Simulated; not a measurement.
Two G0W0 runs on NaNbO3 (Lueshite).

The database entry behind the starting cell is an old determination (1925), so it need not match the best structure at ambient conditions.

```xyz
5
Lattice="3.9060 0.0000 0.0000 0.0000 3.9060 0.0000 0.0000 0.0000 3.9060" Properties=species:S:1:pos:R:3 pbc="T T T"
Na    0.0000    0.0000    0.0000
Nb    1.9530    1.9530    1.9530
O     1.9530    1.9530    0.0000
O     0.0000    1.9530    1.9530
O     1.9530    0.0000    1.9530
```

The cell and positions come from the Crystallography Open Database and are kept as given unless a step says otherwise. PAW set soft_2, made with PBE.

The first (start LDA, 4×4×4 mesh, 472 empty bands, screening to 230 eV; 1 × NVIDIA H100 80GB HBM3 (shared by 6 runs) with 2 threads of AMD EPYC 7R13 (Zen 3), shared host) gave, on its mesh: starting gap 1.65 eV, G0W0 gap 3.05 eV, RPA ε∞ (mean) 6.78, 12 s.

The second gave: starting gap 1.65 eV, G0W0 gap 2.96 eV, RPA ε∞ (mean) 6.85, 4.9 s.

**Question.** What was changed in the input? Choose among start, files, mesh, bands and cutoff, frequency model or another key.

Changed: empty bands from 472 to 77 and screening cutoff (eV) from 230.0 to 69. The starting gap stayed, which rules out the functional and points to the GW step. Other changes could give like numbers; this is the one that was made.

Limits: not at the basis limit; no spin-orbit coupling; coarse k mesh.

[Paths, hosts, dates, memory and timing lines, banners, echoed tables and standing remarks are left out of the program output.]

[Logs are printed without paths, hosts, clocks, repeated set-up lines and the standing remarks that a program may print on its own settings, such as how far it seeks lower states.]

[Runs of the session that timed out or met a known fault of the program may be left out.]

[Cells called generated may have been cut or substituted from an entry of the Crystallography Open Database or the Materials Project.]

[Hosts, paths, dates, database ids (printed as entryN), source tags and the programs' standing remarks are cut or masked in the printed files.]
